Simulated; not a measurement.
**How MgTe absorbs and reflects light**

Wanted: where MgTe starts to absorb, how strongly, and its refractive index.

Program: an electronic-structure code. Level of theory: DFT, PBE, plane-wave PAW, default files, scalar-relativistic, independent-particle optical response without local fields. Results are calculated unless marked as measured.

**1. The starting structure**

It takes space group P6_3mc (No. 186, hexagonal). The conventional cell has a = 4.520 Å, b = 4.520 Å, c = 7.330 Å, α = 90.00°, β = 90.00°, γ = 120.00°. Nearest to Te lie 4 Mg at 2.74 to 2.82 Å. Mg has 4 Te at 2.74 to 2.82 Å nearest. Farther neighbours and most contacts between anions are not listed.

Coordinates:

```cif
data_structure
_symmetry_space_group_name_H-M 'P6_3mc'
_symmetry_Int_Tables_number 186
_cell_length_a 4.5200
_cell_length_b 4.5200
_cell_length_c 7.3300
_cell_angle_alpha 90.000
_cell_angle_beta 90.000
_cell_angle_gamma 120.000
_cell_volume 129.69
loop_
_atom_site_label
_atom_site_type_symbol
_atom_site_symmetry_multiplicity
_atom_site_Wyckoff_symbol
_atom_site_fract_x
_atom_site_fract_y
_atom_site_fract_z
_atom_site_occupancy
Te1 Te 2 b 0.66667 0.33333 0.88500 1
Mg1 Mg 2 b 0.66667 0.33333 0.50000 1
```

**2. Ground state and bands**

The self-consistent density comes first; it also tells whether there is a gap, which decides the occupations and the need for a Drude term.

This step: DFT, PBE, plane-wave PAW, default files, scalar-relativistic, ground state.

input.yaml

```yaml
crystal:
  lattice:
    - [4.52, 0.0, 0.0]
    - [-2.26, 3.9144348251, 0.0]
    - [0.0, 0.0, 7.33]
  atoms:
    - { symbol: Te, position: [0.6666666667, 0.3333333333, 0.885] }
    - { symbol: Te, position: [0.3333333333, 0.6666666667, 0.385] }
    - { symbol: Mg, position: [0.6666666667, 0.3333333333, 0.5] }
    - { symbol: Mg, position: [0.3333333333, 0.6666666667, 0.0] }
kpoints:
  mp_grid: { grid: [6, 6, 3] }
  band_path:
    path:
      - [[0.0, 0.0, 0.0], [0.5, 0.0, 0.0], [0.33333333, 0.33333333, 0.0], [0.0, 0.0, 0.0], [0.0, 0.0, 0.5], [0.5, 0.0, 0.5], [0.33333333, 0.33333333, 0.5], [0.0, 0.0, 0.5]]
      - [[0.5, 0.0, 0.5], [0.5, 0.0, 0.0]]
      - [[0.33333333, 0.33333333, 0.0], [0.33333333, 0.33333333, 0.5]]
    npoints: 6
scf:
  occupations: { method: fermi_dirac, width: 0.05 }
  n_extra_bands: 8
hamiltonian:
  xc: pbe
  pseudopotentials: { kind: paw }
output:
  forces: true
  stress: true
  populations: true
  write_bands: true
  write_density: true
  write_potential: true
  elf: true
  volumetric_format: npy
```

On the command line:

```
> dft run input.yaml --threads 4 --pin off --max-ram 8192MiB --backend cpu --events-out ev --progress --plain --runs-dir out
```

Numbers of over 12 decimals in the logs are rounded to 6 here.

Log:

```text
scf.n_extra_bands = 8 over 26 filled bands (N_el = 52.0): the run solves 34 bands
Engine: dft, x86_64-unknown-linux-gnu
Pseudopotentials: kind: paw
Pseudopotential: Te, paw, valence charge 16, recommended cutoff 420 eV (normal), Te.paw
Pseudopotential: Mg, paw, valence charge 10, recommended cutoff 420 eV (normal), Mg.paw
Functional definition: PBE
  parameter kappa = 0.804
  parameter beta = 0.066725
  exchange = pbe_x(kappa = kappa, mu = beta*pi^2/3)
  correlation = pbe_c(beta = beta)
Crystal: 4 atoms, lattice volume = 129.691 Å³
Basis set: ecut = 420 eV, 2539 PW (Γ), exchange–correlation on 64×64×100 points (8 copies of the dense FFT grid, shifted against one another)
Bands: 34, of which v1, the nominal top of the filled ones, is band 26 counted from 1 (25 counted from 0)
Symmetry: 12 space group operations
Space group: P63mc (ITA 186), of the structure as read, at distance tolerance 5.1e-5 Å
k-points: 14 of 108 (time reversal used)
Non-local potential: Te, projectors of the file, l = 0: 2, l = 1: 2, l = 2: 2, l = 3: 2
Non-local potential: Mg, projectors of the file, l = 0: 3, l = 1: 2, l = 2: 1
PAW form: soft (Blöchl's): semilocal exchange-correlation on the pseudo side does not see the compensation charge
PAW one-centre angular grid: Te, 590 points (default); XC on 64 Gauss nodes
PAW one-centre angular grid: Mg, 110 points (default); XC on 64 Gauss nodes
Initial density: superposition of atomic densities (neutral atoms: chi_scale 0, normalization atom), corrected by the library's trained network
Initial wavefunctions: pseudopotential atomic-orbital guess
Functional: x = pbe(κ = 0.804, μ = 0.219515), c = pbe(β = 0.066725)
SCF iter   1: F=—  HF=-17810.979300 eV  |F-HF|=—  |Δ(HF+E_count)|=         —  Δρ=7.82e-4  dr2=1.31e-3  ethr=1.77e-3  ⟨swp⟩=9.3  Hψ=2460  notcnv=0
preconditioner: auto → Resta (q_TF=auto, 2.343 Å⁻¹)  ε∞=3.0  [insulator: Δε(μ)=2.552 eV  Ē_g=9.287 eV  σ=0.050 eV  W_gap=1.00  n_scr=22 (ndim 8)  ℏωp=13.0 eV  f_vac=0.097  D(μ)=0.00/eV (n_scr^D=0)  ε∞_Penn≈3.0]
SCF iter   2: F=—  HF=-17810.976865 eV  |F-HF|=—  |Δ(HF+E_count)|=   2.43e-3  Δρ=5.05e-4  dr2=7.06e-4  ethr=2.53e-6  ⟨swp⟩=3.4  Hψ=1149  notcnv=0  defer=11
SCF iter   3: F=—  HF=-17810.976715 eV  |F-HF|=—  |Δ(HF+E_count)|=   1.50e-4  Δρ=1.57e-4  dr2=3.81e-5  ethr=1.36e-6  ⟨swp⟩=3.0  Hψ=713  notcnv=0  defer=11
SCF iter   4: F=—  HF=-17810.976778 eV  |F-HF|=—  |Δ(HF+E_count)|=   6.32e-5  Δρ=8.50e-5  dr2=9.99e-6  ethr=7.33e-8  ⟨swp⟩=2.7  Hψ=743  notcnv=0  defer=11
SCF iter   5: F=—  HF=-17810.976780 eV  |F-HF|=—  |Δ(HF+E_count)|=   1.80e-6  Δρ=2.59e-5  dr2=1.07e-6  ethr=1.92e-8  ⟨swp⟩=2.9  Hψ=802  notcnv=0  defer=11
SCF iter   6: F=-17810.976780 eV  HF=-17810.976780 eV  |F-HF|=8.19e-9  |Δ(HF+E_count)|=   2.37e-7  Δρ=4.08e-6  dr2=2.22e-8  ethr=1.92e-10  ⟨swp⟩=12.8  Hψ=3887  notcnv=0
SCF 1 converged in 6 iterations: F = -17810.976780 eV  dr2 = 2.22e-8
  greatest PAW one-centre occupation: 1.000 electrons in one spin orbital (limit 2), on the Mg atom at site 3 (counted from 0), in its partial waves of l = 0
NSCF: frozen V_eff on 57 k-points
SCF converged after 6 iterations
Free energy (F): -17810.976780 eV
Harris-Foulkes:  -17810.976780 eV  (|F-HF|=8.19e-9)
Internal energy: -17810.976780 eV  (E = F + TS)
E sigma→0 (E₀):  -17810.976780 eV
Fermi energy:    6.110065 eV
--- Per-component energies (eV) ---
  E_band       = -1316.391124
  E_kinetic    = 514.219791
  E_local      = -6541.928341  (includes V_loc(G=0)·N_el)
  E_nonlocal   = -428.059197
  E_hartree    = 3121.303818
  E_xc         = -307.274016
  E_vxc        = -284.093295  (∫ρ·V_xc dr)
  E_paw        = -9911.332372  (= ΣΔE_a)
  E_vpaw       = -819.139725  (= ΣTr[D̂ρ^β])
  E_aug_tail   = -0.000399  (compensation charges beyond the density's cutoff)
  E_ewald      = -4257.906065
  E_smearing   = -0.000000  (= −TS)
  E_closure    = 0.000000  (closes the sum)
  Σ components = -17810.976780   (vs F -17810.976780, Δ=0.00e0)
--- Forces (eV/Å), atoms counted from 1 ---
  atom   1  Te     0.00000000    -0.00000000    -0.23359400
  atom   2  Te    -0.00000000    -0.00000000    -0.23359400
  atom   3  Mg     0.00000000     0.00000000     0.23363064
  atom   4  Mg     0.00000000    -0.00000000     0.23363064
  max |Σ_I F_I| component: 7.33e-5 eV/Å
--- Stress (GPa, compression-positive) ---
        2.872861       0.000000      -0.000000
        0.000000       2.872861      -0.000000
       -0.000000       0.000000       1.496941
  P = ⅓ Tr σ = 2.4142 GPa (24.142 kbar)
--- Band table (eV; the first three rows and the last of 14) ---
  k-point 0: bands = [... 22 lower, 4.1668, 4.6677, 4.6677, 4.8191, 7.3805, 7.7337, 10.0365, 10.0365, ... 4 higher]
  k-point 1: bands = [... 22 lower, 4.2821, 4.2821, 4.5318, 4.5318, 8.0157, 8.2943, 10.1087, 10.1087, ... 4 higher]
  k-point 2: bands = [... 22 lower, 3.7199, 3.9259, 4.5608, 4.6790, 8.2886, 8.4615, 9.7914, 10.3420, ... 4 higher]
  k-point 13: bands = [... 22 lower, 2.4286, 2.9229, 3.9295, 3.9295, 9.0320, 9.0320, 9.1182, 10.6447, ... 4 higher]
--- Löwdin populations: 4 sites ---
  site symbol       q [e]
     0     Te     17.1841
     1     Te     17.1841
     2     Mg      8.6746
     3     Mg      8.6746
  spilling = 0.005435 (of n_electrons = 52.000000)
```

Wall time 3.4 s (4 threads of AMD EPYC 7R13 (Zen 3), shared host); peak memory 0.55 GiB.

Read-outs, printed or worked out from the files:

```
free energy                  : -17810.9768 eV
Fermi energy                 : 6.110 eV
gap by band count            : 2.561 eV
electrons                    : 52
symmetry operations          : 12
pressure                     : 2.414 GPa
gap on the k-mesh            : 2.561 eV
volume                       : 129.7 Å³
gap on the path              : 2.561 eV
least direct gap on the path : 2.561 eV
```

There is a gap, 2.56 eV on the path, so no carriers' term is needed. The cell is left with a pressure of 2.4 GPa and forces up to 0.23 eV/Å, as it stands unrelaxed at this level.

The electronic bands at the labelled points (eV, zero at the Fermi level; v1 is the highest filled band, c1 the lowest empty one):

```csv
point,v4,v3,v2,v1,c1,c2,c3,c4
Γ,-1.94,-1.44,-1.44,-1.29,1.27,1.62,3.93,3.93
halfway,-3.04,-2.38,-1.67,-1.62,2.27,2.58,3.69,4.29
M,-3.38,-2.71,-2.37,-1.90,1.74,2.54,2.99,4.22
halfway,-3.37,-3.10,-2.47,-2.40,2.49,2.79,3.56,4.40
K,-3.88,-2.87,-2.80,-2.80,2.18,4.52,4.52,4.79
halfway,-3.41,-2.58,-1.97,-1.73,3.06,3.11,3.40,3.58
Γ,-1.94,-1.44,-1.44,-1.29,1.27,1.62,3.93,3.93
halfway,-1.88,-1.88,-1.52,-1.52,1.79,1.97,3.96,3.96
A,-1.71,-1.71,-1.71,-1.71,2.17,2.17,4.17,4.17
halfway,-2.40,-2.40,-2.06,-2.06,2.51,2.51,3.70,3.70
L,-2.35,-2.35,-2.26,-2.26,1.89,1.89,2.87,2.87
halfway,-2.99,-2.99,-2.06,-2.06,2.35,2.35,3.44,3.44
H,-3.45,-3.45,-1.98,-1.98,2.57,2.57,3.83,3.83
halfway,-2.49,-2.49,-2.21,-2.21,2.88,2.88,3.74,3.74
A,-1.71,-1.71,-1.71,-1.71,2.17,2.17,4.17,4.17
jump to L,-2.35,-2.35,-2.26,-2.26,1.89,1.89,2.87,2.87
halfway,-2.96,-2.61,-2.13,-2.04,1.81,1.90,3.42,3.71
M,-3.38,-2.71,-2.37,-1.90,1.74,2.54,2.99,4.22
jump to K,-3.88,-2.87,-2.80,-2.80,2.18,4.52,4.52,4.79
halfway,-3.77,-3.06,-2.38,-2.38,2.67,3.31,3.31,4.70
H,-3.45,-3.45,-1.98,-1.98,2.57,2.57,3.83,3.83
```

ELF in the ac plane at fractional y = 0.333, with atoms of Te and Mg within 0.2 Å of it. It is the smooth field of the valence electrons, not physical close to the nuclei.

Values, 22 rows by 14 columns, each cell a mean:
```
0.66 0.33 0.13 0.25 0.58 0.77 0.68 0.51 0.32 0.21 0.27 0.46 0.63 0.77
0.69 0.37 0.15 0.29 0.62 0.76 0.60 0.39 0.10 0.02 0.06 0.30 0.55 0.73
0.66 0.35 0.14 0.27 0.59 0.72 0.57 0.35 0.05 0.01 0.03 0.26 0.52 0.69
0.57 0.27 0.10 0.20 0.50 0.68 0.59 0.44 0.21 0.09 0.15 0.39 0.55 0.68
0.45 0.18 0.06 0.13 0.37 0.62 0.66 0.57 0.48 0.42 0.45 0.55 0.64 0.66
0.29 0.09 0.03 0.06 0.23 0.50 0.69 0.72 0.70 0.68 0.69 0.72 0.71 0.57
0.12 0.04 0.02 0.03 0.10 0.28 0.55 0.73 0.80 0.82 0.81 0.76 0.61 0.36
0.08 0.06 0.05 0.06 0.07 0.14 0.28 0.37 0.35 0.32 0.33 0.37 0.31 0.17
0.16 0.18 0.20 0.19 0.17 0.14 0.10 0.07 0.11 0.17 0.13 0.07 0.09 0.13
0.41 0.46 0.48 0.47 0.43 0.29 0.08 0.12 0.37 0.39 0.39 0.19 0.06 0.20
0.64 0.66 0.65 0.65 0.64 0.48 0.11 0.21 0.38 0.25 0.34 0.30 0.09 0.34
0.73 0.72 0.70 0.71 0.72 0.62 0.19 0.17 0.39 0.33 0.38 0.25 0.12 0.50
0.74 0.71 0.68 0.70 0.73 0.69 0.35 0.09 0.22 0.33 0.27 0.09 0.23 0.63
0.71 0.68 0.65 0.67 0.70 0.68 0.48 0.18 0.05 0.05 0.04 0.10 0.39 0.65
0.65 0.65 0.64 0.65 0.65 0.59 0.44 0.24 0.08 0.05 0.06 0.17 0.38 0.56
0.55 0.60 0.62 0.61 0.56 0.46 0.29 0.15 0.07 0.05 0.06 0.11 0.24 0.41
0.38 0.49 0.53 0.50 0.41 0.26 0.13 0.06 0.03 0.03 0.03 0.05 0.10 0.21
0.19 0.30 0.36 0.33 0.23 0.12 0.06 0.04 0.04 0.04 0.04 0.04 0.05 0.09
0.09 0.13 0.17 0.15 0.11 0.08 0.09 0.13 0.18 0.20 0.19 0.14 0.10 0.08
0.14 0.09 0.08 0.09 0.12 0.21 0.35 0.46 0.53 0.54 0.53 0.48 0.38 0.25
0.32 0.14 0.07 0.11 0.26 0.50 0.64 0.67 0.64 0.62 0.63 0.67 0.65 0.56
0.53 0.23 0.09 0.17 0.44 0.71 0.74 0.64 0.54 0.50 0.52 0.61 0.72 0.74
```
Atoms in or near the plane, at fractional coordinates: Te at (0.67, 0.88), Mg at (0.67, 0.50).

Valence density in the ac plane at fractional y = 0.333, with atoms of Te and Mg within 0.2 Å of it. It is the smooth field of the valence electrons, not physical close to the nuclei.

Ten steps, logarithmic in the rise over the least value, from '_' (0 e/Å³) to '@' (24 e/Å³), each cell a mean:
```
__________..::--++**++--::..
..________..::==##%%%%++--..
__________..::++%%@@%%**--..
__________..::==**####==::..
____________..::--====::....
____________....::::::....__
______________..........____
________________......______
________________..::::______
______________::**##**::____
______________--%%@@@@==..__
..........____::##@@%%==..__
............__..--====..____
..........__________________
__........__________________
____________________________
____________________________
____________________________
____________________________
____________________________
______________..........____
____________..::::--::::....
```
Atoms in or near the plane, at fractional coordinates: Te at (0.67, 0.88), Mg at (0.67, 0.50).

(Part 1 of 2 ends here.)

[Logs are printed without paths, hosts, clocks, repeated set-up lines and the standing remarks that a program may print on its own settings, such as how far it seeks lower states.]

[Hosts, paths, dates, database ids (printed as entryN), source tags and the programs' standing remarks are cut or masked in the printed files.]
